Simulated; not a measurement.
# Ca_C (−1) in a 80-atom cell of CaZnC2O6 (R-3), part 2 of 2

One charge state (−1) of a antisite in CaZnC2O6 (R-3), run in a cell of 80 host atoms with 1 C taken out and 1 Ca put in.

Plane-wave PAW DFT, PBEsol; relaxation and single points of a defect supercell at fixed charge in a uniform background.

So far: The starting structure; Relaxing the atoms, PBEsol.

### 3. Single point on the relaxed structure

Level of this step: plane-wave PAW DFT, PBEsol; single point of a charged defect supercell on the structure relaxed with PBEsol.

The relaxed structure is kept and the sampling changed to a 2×2×2 shifted mesh. This run also reports how far each state near the gap is spread, and the spin density at the nuclei.

The sampling is now a 2×2×2 shifted mesh.

qm1_M1.point/input.yaml reads:

```yaml
crystal:
  checkpoint: "../qm1_M1.relax_smeared.run"
  host: checkpoint
total_charge: -1
basis:
  ecutwfc: 420
  xc_grid: 2
hamiltonian:
  xc: pbesol
kpoints:
  mp_grid: { grid: [2, 2, 2], shift: [0.5, 0.5, 0.5] }
magnetization:
  spin_polarized: true
  initial_magnetization: 1
  spin_locking: { lock_magnetization: hard }
scf:
  occupations: { method: fermi_dirac, width: 0.01 }
  max_iter: 60
output:
  forces: true
  eigenvalues: true
  charged_corrections:
    epsilon: [3.38, 3.38, 2.61]
    static_epsilon: [10.54, 10.54, 8.61]
    defect_position: [0.378862, 0.378862, 0.878862]
  eigenstates: { localisation: true }
  populations: true
  efg: {}
  band_densities: [{ bands: [v1, v1] }, { bands: [c1, c1] }]
  write_density: true
  write_potential: true
  volumetric_format: npy
  elf: true
checkpoint:
  read: "../qm1_M1.relax_smeared.run"
  write: "../qm1_M1.point.run"
  compress: false
  write_wavefunctions: false
  write_every: 100000
```

Launch:

```console
dft run input.yaml --threads 4 --pin off --max-ram 7536MiB --backend cpu --events-out ev --progress --plain --runs-dir out
```

Numbers of over 12 decimals in the logs are rounded to 6 here.

Log:

```text
[...]
crystal.checkpoint: the structure is that of <dir>, a `relax` run, at its step 39: its result, under pbesol at a charge of -1 e; 80 atoms read, 0 with a starting moment; crystal.structure_sha256 for this input is
[...]
Crystal: 80 atoms, lattice volume = 851.613 Å³
Basis set: ecut = 420 eV, 16631 PW (Γ), exchange–correlation on 162×162×162 points (8 copies of the dense FFT grid, shifted against one another)
Bands: 348, of which v1, the nominal top of the filled ones, is band 268 counted from 1 (267 counted from 0)
Symmetry: 1 space group operations
[...]
k-points: 4 of 8 (time reversal used)
[...]
Stability of the state it starts from, as read at its close in the collinear treatment: not read negative (Ritz values of 1 − χ₀K, real part plus size of imaginary part, from 0.92 to 1.1, by its mixing steps under no symmetry); [...]
Starting moments: Σ|m| = 1 μB on 80 of 80 sites; this step starts from the density that it was given
[...]
iter 1 solved again at ethr=1.43e-5 eV; its pass at ethr=3.10e-3 eV (dr2=7.66e-2 eV) is discarded
SCF iter   1: F=—  HF=-73032.977911 eV  |F-HF|=—  |Δ(HF+E_count)|=         —  Δρ=3.13e-3 (↑2.80e-4 ↓3.13e-3)  dr2=7.76e-2  dr2_m=1.90e-2  M=1.000 μB ∫|m|=1.096 μB  β_m=0.30  ethr=1.43e-5  ⟨swp⟩=10.0  Hψ=19612  notcnv=0  defer=6
[...]
spin=Collinear: Kerker preconditioning applied to the charge; magnetization (m = ρ↑ − ρ↓) channel mixes plain (no charge-response kernel on spin).
SCF iter   2: F=—  HF=-73032.974758 eV  |F-HF|=—  |Δ(HF+E_count)|=   3.15e-3  Δρ=1.26e-3 (↑4.28e-4 ↓1.26e-3)  dr2=1.39e-2  dr2_m=3.17e-3  M=1.000 μB ∫|m|=1.099 μB  β_m=0.32  ethr=1.43e-5  ⟨swp⟩=2.1  Hψ=4867  notcnv=0  defer=66
[...]
SCF iter  15: F=-73032.973938 eV  HF=-73032.973938 eV  |F-HF|=3.90e-9  |Δ(HF+E_count)|=   1.08e-9  Δρ=6.21e-7 (↑1.73e-7 ↓6.21e-7)  dr2=4.88e-9  dr2_m=6.44e-10  M=1.000 μB ∫|m|=1.097 μB  ethr=1.70e-12  ⟨swp⟩=6.0  Hψ=12647  notcnv=0
SCF 1 converged in 15 iterations: F = -73032.973938 eV  dr2 = 4.88e-9
[...]
SCF converged after 15 iterations
[...]
Magnetization: 1.0000 μB (268.0000 up, 267.0000 down)
Absolute magnetization: 1.1022 μB (∫|ρ↑−ρ↓|, with the PAW one-centre terms)
[...]
Per-site moments (μB) at R_I (Å): [(3.1240021854641705e-5, 0.965171), (0.013913, 0.785770), (-2.2177542496862374e-6, 0.530515), [... 77 left out ...]
Free energy (F): -73032.973938 eV
[...]
Internal energy: -73032.969201 eV  (E = F + TS)
E sigma→0 (E₀):  -73032.971570 eV
Entropy (-TS):   -0.004737 eV (-0.059 meV/atom)
Fermi energy:    6.451731 (↑ 8.030334, ↓ 6.451731) eV
[...]
--- Forces (eV/Å), atoms counted from 1 ---
  atom   1  Ca    -0.00625857    -0.00650158     0.00356992
  atom   2  Zn    -0.00068514     0.05509880    -0.00402937
  [... 3 atoms left out ...]
  atom   6  O     -0.05584705    -0.05848623     0.00971846
  [... 6 atoms left out ...]
  atom  13  Ca     0.08926279     0.05394617    -0.10841324
  [... 7 atoms left out ...]
  atom  21  Ca     0.05658514     0.01209058     0.00791347
  [... 13 atoms left out ...]
  atom  35  O     -0.11720709    -0.02097469    -0.01608459
  [... 3 atoms left out ...]
  atom  39  O     -0.02033987    -0.00458674     0.00379809
  [... 1 atom left out ...]
  atom  41  Ca    -0.03696399     0.05467531     0.02849272
  [... 10 atoms left out ...]
  atom  52  Zn    -0.07206822    -0.08848907    -0.03213740
  [... 4 atoms left out ...]
  atom  57  O      0.08640647     0.07468666     0.09869183
  atom  58  O     -0.00671232     0.02962055     0.01749629
  [... 12 atoms left out ...]
  atom  71  Ca     0.01269538    -0.07571304     0.03287871
  [... 9 atoms left out ...]
  max |Σ_I F_I| component: 5.90e-5 eV/Å
--- PAW observables at the nuclei: V_zz in 10²¹ V/m², potentials from the cell's mean, atoms counted from 1 ---
  [... 10 lines on atoms farther from the defect left out ...]
  atom   6  O  V_zz =    +5.818674   η = 0.2583   by run symmetry: allowed
            electrostatic potential = -623.102719 V   contact ρ = 2143.876604 e/Å³   contact ρ_s (e/Å³): all electrons +0.042556, valence +0.254849
  [... 12 lines on atoms farther from the defect left out ...]
  atom  13  Ca V_zz =    -2.757887   η = 0.7962   by run symmetry: allowed
[...]
atom  21  Ca V_zz =    -1.265165   η = 0.3390   by run symmetry: allowed
[...]
atom  35  O  V_zz =    +7.093118   η = 0.5882   by run symmetry: allowed
[...]
atom  39  O  V_zz =   +11.369873   η = 0.9596   by run symmetry: allowed
[...]
atom  41  Ca V_zz =    -1.162434   η = 0.2727   by run symmetry: allowed
[...]
atom  52  Zn V_zz =    +5.151479   η = 0.8921   by run symmetry: allowed
[...]
atom  57  O  V_zz =    +9.740191   η = 0.3429   by run symmetry: allowed
[...]
atom  58  O  V_zz =   +11.432796   η = 0.9475   by run symmetry: allowed
[...]
atom  71  Ca V_zz =    -1.481281   η = 0.1853   by run symmetry: allowed
[...]
F Makov-Payne    = n/a  (the rows are of the electrons' constant alone; dft place-levels tells what screens the charge)
[...]
--- Band table (eV; the first three rows and the last of 8) ---
[...]
[... further k-points left out ...]
--- Löwdin populations: 80 sites ---
  site symbol       q [e]    m [muB]
     0     Ca      8.2996     0.0000
     1     Zn     10.5271     0.0103
  [... 3 atoms left out ...]
     5      O      7.2085     0.1512
  [... 6 atoms left out ...]
    12     Ca      8.3188    -0.0025
  [... 7 atoms left out ...]
    20     Ca      8.3061    -0.0003
  [... 13 atoms left out ...]
    34      O      7.1573     0.2491
  [... 3 atoms left out ...]
    38      O      6.6688     0.0020
  [... 1 atom left out ...]
    40     Ca      8.3050    -0.0012
  [... 10 atoms left out ...]
    51     Zn     10.5073     0.0219
  [... 4 atoms left out ...]
    56      O      7.0973     0.3576
    57      O      6.6689     0.0017
  [... 12 atoms left out ...]
    70     Ca      8.3048    -0.0017
  [... 9 atoms left out ...]
  spilling = 0.011064 (of n_electrons = 535.000000)
--- Band densities, each state counted as filled ---
  window                                       electrons  max residual (eV)  cut levels
  bands: [v1, v1]                    1.000000 + 1.000000             2.5e-6           0
  bands: [c1, c1]                    1.000000 + 1.000000             4.3e-5           0
```

Wall time 6.7 min (4 threads of Arm Neoverse V1, shared host); peak memory 5.8 GiB.

In the SCF lines HF is the Harris–Foulkes energy and dr2 the Hartree energy of the density residual, in eV; the loop may stop once dr2 is under the threshold and the program's other checks hold. Hψ counts applications of the Hamiltonian.

Under PBEsol at a 2×2×2 shifted mesh the largest force component on this structure is 0.14 eV/Å, so it isn't at rest in these settings.

From eigenstates.tsv, first k-point; energies on the run's zero. The participation number counts the atoms that a state is spread over, of 80; bands count from 0.

```csv
spin,band,energy (eV),occupation,participation,largest share on,share
down,262,5.784,1.00,7.4,O35,0.33
down,263,5.828,1.00,6.4,O6,0.37
down,264,5.898,1.00,11.7,O30,0.16
down,265,6.070,1.00,7.3,O6,0.25
down,266,6.361,1.00,5.1,O6,0.34
down,267,6.457,0.36,5.1,O57,0.36
down,268,9.863,0.00,47.5,Zn62,0.05
down,269,10.132,0.00,52.3,Zn22,0.04
down,270,10.629,0.00,49.9,C53,0.04
down,271,10.734,0.00,14.6,C14,0.20
down,272,10.788,0.00,20.0,C24,0.11
up,262,5.678,1.00,27.6,O35,0.08
up,263,5.739,1.00,7.6,O6,0.34
up,264,5.815,1.00,8.5,O6,0.24
up,265,5.906,1.00,13.0,O57,0.17
up,266,5.929,1.00,12.7,O35,0.20
up,267,6.119,1.00,4.6,O6,0.43
up,268,9.854,0.00,46.8,Zn62,0.05
up,269,10.126,0.00,51.5,Zn22,0.04
up,270,10.627,0.00,49.8,C53,0.04
up,271,10.732,0.00,14.6,C14,0.20
up,272,10.784,0.00,20.1,C24,0.12
```

Löwdin populations of the atoms near the centre, and their excess over far atoms of the same element, which can also hold differences between inequivalent host sites (the log counts sites from 0):

```csv
atom,distance from the centre (Å),electrons,excess
Ca13,1.04,8.319,0.018
O57,1.65,7.097,0.445
O35,1.66,7.157,0.505
O6,1.72,7.208,0.557
Ca21,2.74,8.306,0.005
Ca41,2.77,8.305,0.004
Ca71,2.78,8.305,0.004
O58,3.09,6.669,0.017
```

The largest moments in the atoms' spheres: O57 0.30, O35 0.20, O6 0.12, Zn52 0.03, O55 0.03, Zn32 0.02 μB.

Isotropic hyperfine couplings from the contact spin densities (Fermi contact term with core polarisation, no dipolar part), the largest:

```csv
atom,isotope,distance from the centre (Å),contact spin density (e/Å³),A (MHz)
O57,17O,1.65,0.122,-10.9
O37,17O,3.59,0.117,-10.5
O55,17O,4.31,0.100,-9.0
Zn52,67Zn,3.12,-0.191,-7.9
Ca13,43Ca,1.04,-0.157,7.0
O35,17O,1.66,0.0736,-6.6
Zn32,67Zn,3.15,-0.139,-5.8
O56,17O,3.58,0.0561,-5.0
Zn2,67Zn,3.18,-0.113,-4.7
O6,17O,1.72,0.0426,-3.8
```

Spin density in the ac plane at fractional y = 0.379, through the centre, with atoms of C and Ca and O within 0.45 Å of it.

Ten even steps from '0' (-0.002 e/Å³) to '9' (0.054 e/Å³), each cell a mean:
```
0000000012100000000000000000000000
0000000001100001000000000000000000
0000000000000000000000000000000000
0000000000000001100000000000000000
0000000000000001210000000000000000
0000000000000001220000000000000000
0000000000000000010000000000000000
0000000000000000000000000000000000
0000000000000000000000000000000000
0000000000000000000000000000000000
0000000000000000000000014620000000
0000000000000000000000002992000000
0000000000000000000000000021000000
0000000000000000000000000000000000
0000000000000000000000000000000000
0000000000000000000000000000000000
0000000000000000000000000000000000
0000000000000000000000000000000000
0000000000000000000000000000000000
0000000000000000000000000000000000
0000000000000000000000000000000000
0000110000000000000000000000000000
0000001000000000000000000000000000
0000000111000000000000000000000000
```
Columns run along a (12.0 Å), rows up along c (12.0 Å). Atoms in or near the plane, at fractional coordinates: C at (0.37, 0.38), Ca at (0.41, 0.92), O at (0.25, 0.51), C at (0.88, 0.37), O at (0.75, 0.03), C at (0.88, 0.88), O at (0.75, 0.50).

Electrostatic potential energy in the ac plane at fractional y = 0.379, through the centre, with atoms of C and Ca and O within 0.45 Å of it. With pseudopotentials it is smooth inside the atoms' cores, unlike the true potential.

Ten even steps from '0' (-39 eV) to '9' (12 eV), each cell a mean:
```
9987678999861014799988998412689999
9998888999984000379999999974126899
9999999999998520158999999997200389
9999999999999975568899999999720058
9999989999999999888999999999987568
9999988999999999999999999999999989
9999988999999999999999999999999999
9999998899999988899999999999999999
8999999999999987668999999999999998
8889998899999998655789987899999998
8788983258999999865678972258999998
9888895002799999988778984003899999
9998899610378999999988999621589999
9999999985312689999999999985225899
9999999999720038999999999998300279
9999999999972005899999999999730048
9999977999998656899999999999997558
9999988899999988899999889999999988
9999999999999999999999878899999999
9999999999999999999999988899999999
9999999999999999888999999899999999
8889999999999999888889977899999999
8767899999888899988788851269999999
9865689999864578998888873005999999
```
Columns run along a (12.0 Å; values clipped at the 3rd and 97th percentile), rows up along c (12.0 Å). Atoms in or near the plane, at fractional coordinates: C at (0.37, 0.38), Ca at (0.41, 0.92), O at (0.25, 0.51), C at (0.88, 0.37), O at (0.75, 0.03), C at (0.88, 0.88), O at (0.75, 0.50).

Valence density in the ac plane at fractional y = 0.379, through the centre, with atoms of C and Ca and O within 0.45 Å of it. It is the smooth field of the valence electrons, not physical close to the nuclei.

Ten steps, logarithmic in the rise over the least value, from '0' (0.0 e/Å³) to '9' (6.3 e/Å³), each cell a mean:
```
1124433344458986311111125788642000
0011222122236999731100001357764210
0011110000113688852111100024676531
1123332000001246653222210002466653
2123454210000122332122332100134554
2212455421000012332212333200002333
1111234432000011233221222210000011
0000123332100012222221222211000000
1001122221111123443212233211112211
2211345432111223565422355531112332
3322357875210122345532368874211233
2222247998531011223432247998521122
1111114799863100011111014688752100
0011101256776421000000001357765310
0122221013567653100112100024676641
1123443200245665421123321001356653
2113466420013455432123443100024554
2111355542000133332112444310001333
2111123432100001121111344321000012
1111112222100000000011233321100000
1111222211101122111112233221112111
2222333321111223322212466431112222
3454345543233223333322479874101233
2355544554456643222222358997410112
```
Columns run along a (12.0 Å), rows up along c (12.0 Å). Atoms in or near the plane, at fractional coordinates: C at (0.37, 0.38), Ca at (0.41, 0.92), O at (0.25, 0.51), C at (0.88, 0.37), O at (0.75, 0.03), C at (0.88, 0.88), O at (0.75, 0.50).

### 4. Results

| Item | Value |
| --- | --- |
| charge | −1 |
| total moment | 1.00 μB, locked in the input |
| energy gained in the first finished relaxation of this state as set up | 34.17 eV, from the randomly displaced start |
| largest displacement from the ideal sites | 1.04 Å |
| neighbours of Ca13 | O 2.14, O 2.14, O 2.18, O 2.35, O 2.37, O 2.39 Å |
| move of Ca13 off its site | 1.04 Å |
| states at the filling edge | filled in part |
| largest moment in an atom's sphere | 0.30 μB on O57 |

**Reading.** At charge −1 the cell relaxes by 34.17 eV from its start (a figure that depends in part on that start) in its first finished relaxation; after the last one (PBEsol) atoms stand up to 1.04 Å from the ideal sites. The energy fell by 34.168 eV from the randomly displaced start; against the sites as typed, Ca13 ends farthest off, by 1.04 Å, once the mean shift is taken out. Ca13 ends 1.04 Å from where it was put, so the defect's name tells the start alone. Under PBEsol at a 2×2×2 shifted mesh, some levels at the filling edge are filled in part, under a smearing of 0.01 eV. Fixed occupations did not converge here, and a width of 0.01 eV did. Limits: PBEsol makes the gap too small and tends to spread out bound carriers; force components of up to 0.14 eV/Å remain in a run at the final settings.

[Logs are printed without paths, hosts, clocks, repeated set-up lines and the standing remarks that a program may print on its own settings, such as how far it seeks lower states.]

[Hosts, paths, dates, database ids (printed as entryN), source tags and the programs' standing remarks are cut or masked in the printed files.]

[A defect's name tells the site on which it was built; relaxed atoms can leave that site.]

[For some hosts the program warned that the k-mesh of the response run may be too coarse for force constants and the static dielectric constant; such warnings are not shown here.]
